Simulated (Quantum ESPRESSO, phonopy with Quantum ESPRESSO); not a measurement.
# CaO (Fm-3m): phonons against volume, part 6 of 8

Aim: how the vibrations of CaO shift with volume, and the expansion that follows.

What experiment has found for this phase:
- heat capacity C_P per formula unit 42.2 J/mol/K and bulk modulus 113 GPa near room temperature (given in “High-Throughput Prediction of Finite-Temperature Properties using the Quasi-Harmonic Approximation”, 2016, arXiv:1603.06924)

Quantum ESPRESSO 7.5; DFT LDA, scalar-relativistic, plane waves, GBRV ultrasoft pseudopotentials.

So far. Step 5 (Zone-centre response): The Born charges sum to zero within 0.0029 e; the rest is removed before use. Acoustic frequencies in this log differ from zero by the error of the sum rule, which ph.x does not impose. Step 6 (A displaced supercell): At this level the gap is 3.45 eV on the k-mesh of the self-consistent run, which can miss the band edges.

## 8. Phonons, V/V0 1

This step: DFT LDA, scalar-relativistic, plane waves, GBRV ultrasoft pseudopotentials (phonopy with Quantum ESPRESSO 4.10.0 / 7.5).

Elapsed: 68 s, on 8 threads of Arm Neoverse V1, shared host.

Numbers from this step:

* point group: m-3m
* highest frequency: 570.6 cm⁻¹
* Debye temperature from the second moment: 586 K
* lowest frequency on the path: 0 cm⁻¹
* zero-point energy: 0.1118 eV/cell
* Γ frequencies: 0, 0, 0, 292.0, 292.0, 292.0 cm⁻¹ (negative: imaginary)

Phonopy, LO-TO term from ph.x's tensors. The phonon branches at the labelled points (cm⁻¹):

```tsv
point	branch 1	branch 2	branch 3	branch 4	branch 5	branch 6
Γ	0	0	0	292	292	571
halfway	162	162	240	320	320	498
X	205	205	312	316	316	393
halfway	204	231	310	316	329	388
U	201	281	298	315	363	378
jump to K	201	281	298	315	363	378
halfway	157	190	263	299	336	515
Γ	0	0	0	292	292	571
halfway	142	142	244	306	306	544
L	190	190	325	325	384	487
halfway	200	236	321	339	350	434
W	242	278	278	332	360	360
halfway	224	232	306	324	331	384
X	205	205	312	316	316	393
```

The phonon branches as a text plot (rows in cm⁻¹):

```
    559 |****                      *********
    535 |    *                   **         ***
    511 |                       *              *
    487 |     **              **                ****
    464 |       **                                  **
    440 |                   **                        *
    416 |         *                                    *
    392 |          ******* *                     ***    *    ****
    369 |                 ****                  *   **   ****
    345 |               **    ***              *     ****  **
    321 |    *****************   **          ********************
    297 |****     *     ****  *****************         ** ***
    273 |       **       ***    *                       ****
    250 |     **        *   **              *          *  ***
    226 |              *      **                     ** **  ***
    202 |    *    **********    ***               ******       **
    178 |       **          ****           *   ***
    155 |     **                *****        **
    131 |  ***                   **      ** *
    107 |                          **      *
     83 |  **                      ***   **
     59 | *                          *  *
     36 |                               *
     12 |*                            **
         Γ           X  U|K            Γ         L        W     X
```

Harmonic. Thermo, by row:

```tsv
T (K)	F_vib (meV/atom)	S (J/mol-atom/K)	C_V (J/mol-atom/K)
0	55.92	0	0
50	55.88	0.352	1.293
100	55.11	3.025	7.537
150	52.48	7.246	13.32
200	47.58	11.63	17.05
250	40.48	15.71	19.36
300	31.37	19.38	20.84
350	20.46	22.67	21.81
400	7.93	25.63	22.48
450	-6.05	28.3	22.97
500	-21.36	30.74	23.32
550	-37.88	32.98	23.59
600	-55.51	35.04	23.8
650	-74.17	36.95	23.96
700	-93.79	38.73	24.09
750	-114.3	40.4	24.2
800	-135.6	41.96	24.29
850	-157.8	43.44	24.36
900	-180.6	44.83	24.42
950	-204.2	46.15	24.47
1000	-228.5	47.41	24.52
```

The modes has structure finer than the step of the table below, so its rows give means over 25 cm⁻¹, whole bins alone (the curve runs from -10 to 597 cm⁻¹). Peaks (cm⁻¹: height): Ca 196.1: 0.0311, 302.9: 0.0206; O 322.0: 0.0593.

Phonopy on the run's constants, 21x21x21 mesh, Gaussian sigma 4.3 cm⁻¹. Table of modes by wavenumber; means over each step; values in 1/cm⁻¹/cell:

```tsv
wavenumber (cm⁻¹)	Ca	O
25	6.5e-5	2.4e-5
50	2.8e-4	1.0e-4
75	6.0e-4	2.0e-4
100	0.00126	3.8e-4
125	0.00256	6.3e-4
150	0.00498	8.9e-4
175	0.0132	0.00126
200	0.0271	0.00210
225	0.0143	0.00124
250	0.00982	9.2e-4
275	0.00715	0.00106
300	0.0152	0.0166
325	0.0127	0.0420
350	0.00434	0.0157
375	0.00166	0.00517
400	2.8e-4	0.00623
425	4.4e-4	0.00545
450	6.3e-4	0.00547
475	8.4e-4	0.00551
500	9.7e-4	0.00410
525	9.0e-4	0.00287
550	6.6e-4	0.00181
575	1.1e-4	2.8e-4
```

No LO-TO term. The modes at Γ (shares of kinetic energy by element, %):

```tsv
mode	frequency (cm⁻¹)	symmetry	Ca %	O %
1	0.0	T1u	71	29
2	0.0	T1u	71	29
3	0.0	T1u	71	29
4	292.0	T1u	29	71
5	292.0	T1u	29	71
6	292.0	T1u	29	71
```

Displacements in mode 4 (292.0 cm⁻¹), the largest set to 1:
```
Ca1  0.00 -0.40 -0.40
O2   0.00  0.99  1.00
```

No mode is imaginary beyond numerical noise along the path.

The time given is that of the 2 pw.x runs on displaced cells behind this step, not all of which are shown.

## 9. Self-consistent run, V/V0 1.015

A tight ground state at this cell gives the energy and pressure of this member.

This step: DFT LDA, scalar-relativistic, plane waves, GBRV ultrasoft pseudopotentials (Quantum ESPRESSO 7.5).

System of this step: CaO. Symmetry: Fm-3m, No. 225, cubic system. The conventional cell has a = 4.733 Å, b = 4.733 Å, c = 4.733 Å, α = 90.00°, β = 90.00°, γ = 90.00°. Ca has 6 O at 2.37 Å nearest. O has 6 Ca at 2.37 Å nearest. Farther neighbours and most contacts between anions are not listed.

scf.in reads:

```
&control
   calculation = 'scf'
   prefix = 'x'
   outdir = './tmp'
   pseudo_dir = './pseudo'
   tprnfor = .true.
   tstress = .true.
/
&system
   ibrav = 0
   nat = 2
   ntyp = 2
   ecutwfc = 45.0
   ecutrho = 270.0
   occupations = 'fixed'
   nbnd = 10
/
&electrons
   conv_thr = 1.0d-12
   mixing_beta = 0.7
   electron_maxstep = 100
/
ATOMIC_SPECIES
 Ca     40.0780  Ca.upf
 O      15.9990  O.upf
CELL_PARAMETERS angstrom
     0.000000000    2.366263491    2.366263491
     2.366263491    0.000000000    2.366263491
     2.366263491    2.366263491    0.000000000
ATOMIC_POSITIONS crystal
 Ca     0.000000000   0.000000000   0.000000000
 O      0.500000000   0.500000000   0.500000000
K_POINTS automatic
 6 6 6 0 0 0
```

Command:

```bash
> OMP_NUM_THREADS=1 mpirun -n 8 pw.x -nk 8 -in scf.in > scf.out
```

The log of the run:

```text
[banner, memory and clock lines left out]
Program PWSCF v.7.5

     Message from routine setup:
     using ibrav=0 with symmetry is DISCOURAGED, use correct ibrav instead

     G-vector sticks info

     bravais-lattice index     =            0
     lattice parameter (alat)  =       6.3238  a.u.
     unit-cell volume          =     178.8199 (a.u.)^3
     number of atoms/cell      =            2
     number of atomic types    =            2
     number of electrons       =        16.00
[...]
atom    2 type  2   force =     0.00000000    0.00000000    0.00000000

     Total force =     0.000000     Total SCF correction =     0.000000

     Computing stress (Cartesian axis) and pressure

          total   stress  (Ry/bohr**3)                   (kbar)     P=      -18.17
  -0.00012350  -0.00000000  -0.00000000          -18.17       -0.00       -0.00
  -0.00000000  -0.00012350  -0.00000000           -0.00      -18.17       -0.00
  -0.00000000  -0.00000000  -0.00012350           -0.00       -0.00      -18.17

     XML data file, charge density, pseudopotentials, collected wavefunctions
[key lines of the parts left out:]
!    total energy              =    -107.51235354 Ry
convergence has been achieved in  13 iterations
```

Run time: 1.8 s. Hardware: 8 MPI ranks.

At this level the gap is 3.46 eV on the k-mesh of the self-consistent run, which can miss the band edges.

## 10. Zone-centre response

In a polar crystal the Born charges and ε∞ give the long-range dipole term that a finite supercell misses.

ph.in reads:

```
phonons
&inputph
   prefix = 'x'
   outdir = './tmp'
   fildyn = 'x.dyn'
   tr2_ph = 1.0d-18
   epsil = .true.
/
0.000000000 0.000000000 0.000000000
```

scf.in is that of step 9.

Command:

```bash
> OMP_NUM_THREADS=1 mpirun -n 8 ph.x -nk 8 -in ph.in > ph.out
```

The log of the run:

```text
[banner, memory and clock lines left out]
Program PHONON v.7.5

     ./tmp/x.save/

     IMPORTANT: XC functional enforced from input :
     Exchange-correlation= PZ
                           (   1   1   0   0   0   0   0)
     Any further DFT definition will be discarded
     Please, verify this is what you really want

     G-vector sticks info

     Check: negative core charge=   -0.000003
     Reading collected, re-writing distributed wavefunctions in ./tmp/

     Number and degeneracy of irreps per q-point
       N         xq(1)         xq(2)         xq(3)   N irreps
[...]
freq (    1) =      -0.338135 [THz] =     -11.278965 [cm-1]
     freq (    2) =      -0.338135 [THz] =     -11.278965 [cm-1]
     freq (    3) =      -0.338135 [THz] =     -11.278965 [cm-1]
     freq (    4) =       8.417220 [THz] =     280.768241 [cm-1]
     freq (    5) =       8.417220 [THz] =     280.768241 [cm-1]
     freq (    6) =       8.417220 [THz] =     280.768241 [cm-1]
 **************************************************************************

     Mode symmetry, O_h (m-3m)  point group:

     freq (   1-   3) =        -11.3  [cm-1]   --> T_1u G_15  G_4- I
     freq (   4-   6) =        280.8  [cm-1]   --> T_1u G_15  G_4- I
```

The job ended after 18 s (8 MPI ranks).

The Born charges sum to zero within 0.0028 e; the rest is removed before use. Acoustic frequencies in this log differ from zero by the error of the sum rule, which ph.x does not impose.

## 11. A displaced supercell

One atom (for the harmonic constants) or a pair of atoms (for the cubic ones) is moved by a few hundredths of an ångström; the forces on all atoms give a column of force constants. The threshold is tight because the forces are small.

System of this step: CaO. It takes space group Imm2 (No. 44, orthorhombic). The conventional cell has a = 6.693 Å, b = 9.465 Å, c = 6.693 Å, α = 90.00°, β = 90.00°, γ = 90.00°. Nearest to Ca lie 6 O at 2.35 to 2.38 Å. Nearest to Ca lie 6 O at 2.37 Å. Ca has 6 O at 2.37 Å nearest. Nearest to O lie 6 Ca at 2.37 Å. Farther neighbours and most contacts between anions are not listed.

disp-00001.in reads:

```
&control
   calculation = 'scf'
   prefix = 'x'
   outdir = './tmp'
   pseudo_dir = './pseudo'
   tprnfor = .true.
   disk_io = 'none'
/
&system
   ibrav = 0
   nat = 16
   ntyp = 2
   ecutwfc = 45.0
   ecutrho = 270.0
   occupations = 'fixed'
   nbnd = 66
/
&electrons
   conv_thr = 1.0d-11
   mixing_beta = 0.7
   electron_maxstep = 100
/
ATOMIC_SPECIES
 Ca     40.0780  Ca.upf
 O      15.9990  O.upf
CELL_PARAMETERS angstrom
     0.000000000    4.732526981    4.732526981
     4.732526981    0.000000000    4.732526981
     4.732526981    4.732526981    0.000000000
ATOMIC_POSITIONS crystal
 Ca     0.002988284   0.000000000   0.000000000
 Ca     0.500000000   0.000000000   0.000000000
 Ca     0.000000000   0.500000000   0.000000000
 Ca     0.500000000   0.500000000   0.000000000
 Ca     0.000000000   0.000000000   0.500000000
 Ca     0.500000000   0.000000000   0.500000000
 Ca     0.000000000   0.500000000   0.500000000
 Ca     0.500000000   0.500000000   0.500000000
 O      0.250000000   0.250000000   0.250000000
 O      0.750000000   0.250000000   0.250000000
 O      0.250000000   0.750000000   0.250000000
 O      0.750000000   0.750000000   0.250000000
 O      0.250000000   0.250000000   0.750000000
 O      0.750000000   0.250000000   0.750000000
 O      0.250000000   0.750000000   0.750000000
 O      0.750000000   0.750000000   0.750000000
K_POINTS automatic
 3 3 3 0 0 0
```

Command:

```bash
> OMP_NUM_THREADS=1 mpirun -n 4 pw.x -nk 4 -in disp-00001.in > disp-00001.out
```

The log of the run:

```text
[banner, memory and clock lines left out]
Program PWSCF v.7.5

     Message from routine setup:
     using ibrav=0 with symmetry is DISCOURAGED, use correct ibrav instead

     G-vector sticks info

     bravais-lattice index     =            0
     lattice parameter (alat)  =      12.6476  a.u.
     unit-cell volume          =    1430.5594 (a.u.)^3
     number of atoms/cell      =           16
     number of atomic types    =            2
     number of electrons       =       128.00
[...]
atom    1 type  1   force =     0.00000000   -0.00505627   -0.00505627
     atom    2 type  1   force =     0.00000000    0.00222931    0.00222931
     atom    3 type  1   force =     0.00147453   -0.00021286    0.00075424
[...]
atom   15 type  2   force =     0.00000084    0.00034216    0.00034216
     atom   16 type  2   force =     0.00000538   -0.00011739   -0.00011739

     Total force =     0.008693     Total SCF correction =     0.000002
     Message from routine punch:
     Nothing written, as per user request (disk_io='none')
[key lines of the parts left out:]
!    total energy              =    -860.09869383 Ry
convergence has been achieved in  16 iterations
```

Wall time 62 s (4 MPI ranks).

## 12. Phonons, V/V0 1.015

This step: DFT LDA, scalar-relativistic, plane waves, GBRV ultrasoft pseudopotentials (phonopy with Quantum ESPRESSO 4.10.0 / 7.5).

Elapsed: 66 s, on 8 threads.

Phonopy, LO-TO term from ph.x's tensors. The phonon branches at the labelled points (cm⁻¹):

```tsv
point	branch 1	branch 2	branch 3	branch 4	branch 5	branch 6
Γ	0	0	0	281	281	561
halfway	161	161	231	309	309	492
X	204	204	302	304	304	390
halfway	203	229	300	305	318	384
U	198	276	291	305	355	371
jump to K	198	276	291	305	355	371
halfway	151	189	257	289	324	507
Γ	0	0	0	281	281	561
halfway	138	138	240	296	296	535
L	184	184	316	316	378	478
halfway	195	231	311	329	346	427
W	236	273	273	324	352	352
halfway	221	230	297	314	320	379
X	204	204	302	304	304	390
```

The phonon branches as a text plot (rows in cm⁻¹):

```
    550 |****                      *********
    526 |    *                   **         ***
    503 |     **                *              *
    480 |                     **                ****
    456 |       **                                  **
    433 |         *         **                        *
    409 |          **                                  *
    386 |            ***** *                     ***    *    ****
    363 |                 **                    *   **   ****
    339 |                *  ****               *      **** **
    316 |     ************* **  ***            ******************
    292 |*****    *****************************         ** ******
    269 |       **       ***                            ****
    246 |               *   **  *           *          *  ***
    222 |     **      **      **                     ** **  ****
    199 |         **********    ***               ******       **
    175 |    *  **          ****           *   ******
    152 |     **                *****        **
    129 |  ***                   **      ** *
    105 |  **                      **      *
     82 |                          ***   **
     58 | *                          *  *
     35 |                            *  *
     12 |*                            **
         Γ           X  U|K            Γ         L        W     X
```

No mode is imaginary beyond numerical noise along the path. The highest zone-centre mode (no LO–TO term) moved by -3.8 % for a volume change of +1.5 %.

The time given is that of the 2 pw.x runs on displaced cells behind this step, not all of which are shown.

## 13. Self-consistent run, V/V0 0.985

A tight ground state at this cell gives the energy and pressure of this member.

This step: DFT LDA, scalar-relativistic, plane waves, GBRV ultrasoft pseudopotentials (Quantum ESPRESSO 7.5).

System of this step: CaO. It takes space group Fm-3m (No. 225, cubic). Conventional cell: a = 4.685 Å, b = 4.685 Å, c = 4.685 Å, α = 90.00°, β = 90.00°, γ = 90.00°. Nearest to Ca lie 6 O at 2.34 Å. O has 6 Ca at 2.34 Å nearest. Farther neighbours and most contacts between anions are not listed.

scf.in: that of step 10 with these lines changed.

```diff
@@ -26,5 +26,5 @@
 CELL_PARAMETERS angstrom
-     0.000000000    2.366263491    2.366263491
-     2.366263491    0.000000000    2.366263491
-     2.366263491    2.366263491    0.000000000
+     0.000000000    2.342717018    2.342717018
+     2.342717018    0.000000000    2.342717018
+     2.342717018    2.342717018    0.000000000
 ATOMIC_POSITIONS crystal
```

Command:

```bash
> OMP_NUM_THREADS=1 mpirun -n 8 pw.x -nk 8 -in scf.in > scf.out
```

The log of the run:

```text
[banner, memory and clock lines left out]
Program PWSCF v.7.5

     Message from routine setup:
     using ibrav=0 with symmetry is DISCOURAGED, use correct ibrav instead

     G-vector sticks info

     bravais-lattice index     =            0
     lattice parameter (alat)  =       6.2609  a.u.
     unit-cell volume          =     173.5346 (a.u.)^3
     number of atoms/cell      =            2
     number of atomic types    =            2
     number of electrons       =        16.00
[...]
atom    2 type  2   force =     0.00000000    0.00000000    0.00000000

     Total force =     0.000000     Total SCF correction =     0.000000

     Computing stress (Cartesian axis) and pressure

          total   stress  (Ry/bohr**3)                   (kbar)     P=       20.72
   0.00014088  -0.00000000  -0.00000000           20.72       -0.00       -0.00
  -0.00000000   0.00014088  -0.00000000           -0.00       20.72       -0.00
  -0.00000000  -0.00000000   0.00014088           -0.00       -0.00       20.72

     XML data file, charge density, pseudopotentials, collected wavefunctions
[key lines of the parts left out:]
!    total energy              =    -107.51227663 Ry
convergence has been achieved in  13 iterations
```

The job ended after 1.8 s (8 MPI ranks).

The run ends at a pressure of 2.07 GPa.

## 14. Born charges and dielectric tensor

In a polar crystal the Born charges and ε∞ give the long-range dipole term that a finite supercell misses.

ph.in is that of step 10.

scf.in is that of step 13.

Command:

```bash
> OMP_NUM_THREADS=1 mpirun -n 8 ph.x -nk 8 -in ph.in > ph.out
```

The log of the run:

```text
[banner, memory and clock lines left out]
Program PHONON v.7.5

     ./tmp/x.save/

     IMPORTANT: XC functional enforced from input :
     Exchange-correlation= PZ
                           (   1   1   0   0   0   0   0)
     Any further DFT definition will be discarded
     Please, verify this is what you really want

     G-vector sticks info

     Check: negative core charge=   -0.000003
     Reading collected, re-writing distributed wavefunctions in ./tmp/

     Number and degeneracy of irreps per q-point
       N         xq(1)         xq(2)         xq(3)   N irreps
[...]
freq (    1) =      -0.366911 [THz] =     -12.238834 [cm-1]
     freq (    2) =      -0.366911 [THz] =     -12.238834 [cm-1]
     freq (    3) =      -0.366911 [THz] =     -12.238834 [cm-1]
     freq (    4) =       9.078348 [THz] =     302.821078 [cm-1]
     freq (    5) =       9.078348 [THz] =     302.821078 [cm-1]
     freq (    6) =       9.078348 [THz] =     302.821078 [cm-1]
 **************************************************************************

     Mode symmetry, O_h (m-3m)  point group:

     freq (   1-   3) =        -12.2  [cm-1]   --> T_1u G_15  G_4- I
     freq (   4-   6) =        302.8  [cm-1]   --> T_1u G_15  G_4- I
```

Elapsed: 18 s, on 8 MPI ranks; 2.4 min of CPU time.

ε∞:

```
3.90 0.00 0.00
0.00 3.90 0.00
0.00 0.00 3.90
```

The Born charges sum to zero within 0.0031 e; the rest is removed before use. Acoustic frequencies in this log differ from zero by the error of the sum rule, which ph.x does not impose.

## 15. Forces on a displaced cell

One atom (for the harmonic constants) or a pair of atoms (for the cubic ones) is moved by a few hundredths of an ångström; the forces on all atoms give a column of force constants. The threshold is tight because the forces are small.

System of this step: CaO. The structure is orthorhombic, space group Imm2 (No. 44). The conventional cell has a = 6.626 Å, b = 9.371 Å, c = 6.626 Å, α = 90.00°, β = 90.00°, γ = 90.00°. Ca has 6 O at 2.33 to 2.36 Å nearest. Ca has 6 O at 2.34 Å nearest. Nearest to Ca lie 6 O at 2.34 Å. Nearest to O lie 6 Ca at 2.34 Å. Farther neighbours and most contacts between anions are not listed.

disp-00001.in: that of step 11 with these lines changed.

```diff
@@ -26,7 +26,7 @@
 CELL_PARAMETERS angstrom
-     0.000000000    4.732526981    4.732526981
-     4.732526981    0.000000000    4.732526981
-     4.732526981    4.732526981    0.000000000
+     0.000000000    4.685434036    4.685434036
+     4.685434036    0.000000000    4.685434036
+     4.685434036    4.685434036    0.000000000
 ATOMIC_POSITIONS crystal
- Ca     0.002988284   0.000000000   0.000000000
+ Ca     0.003018319   0.000000000   0.000000000
  Ca     0.500000000   0.000000000   0.000000000
```

Command:

```bash
> OMP_NUM_THREADS=1 mpirun -n 4 pw.x -nk 4 -in disp-00001.in > disp-00001.out
```

The log of the run:

```text
[banner, memory and clock lines left out]
Program PWSCF v.7.5

     Message from routine setup:
     using ibrav=0 with symmetry is DISCOURAGED, use correct ibrav instead

     G-vector sticks info

     bravais-lattice index     =            0
     lattice parameter (alat)  =      12.5217  a.u.
     unit-cell volume          =    1388.2768 (a.u.)^3
     number of atoms/cell      =           16
     number of atomic types    =            2
     number of electrons       =       128.00
[...]
atom    1 type  1   force =     0.00000000   -0.00553652   -0.00553652
     atom    2 type  1   force =    -0.00000000    0.00233585    0.00233585
     atom    3 type  1   force =     0.00153254   -0.00022709    0.00080272
[...]
atom   15 type  2   force =     0.00000200    0.00032468    0.00032468
     atom   16 type  2   force =     0.00000576   -0.00012318   -0.00012318

     Total force =     0.009402     Total SCF correction =     0.000001
     Message from routine punch:
     Nothing written, as per user request (disk_io='none')
[key lines of the parts left out:]
!    total energy              =    -860.09806647 Ry
convergence has been achieved in  16 iterations
```

Run time: 62 s. Hardware: 4 MPI ranks; 4.1 min of CPU time.

[end of part 6 of 8]

[Logs are printed without paths, hosts, clocks, repeated set-up lines and the standing remarks that a program may print on its own settings, such as how far it seeks lower states.]

[Hosts, paths, dates, database ids (printed as entryN), source tags and the programs' standing remarks are cut or masked in the printed files.]

[A step with changed settings may run another functional than the one named; its input shows which.]

[Pressures of single members of a volume series are the stress at the run's cutoff; with an incomplete basis they can lie off −dE/dV of the same runs, and they are not shown converged.]
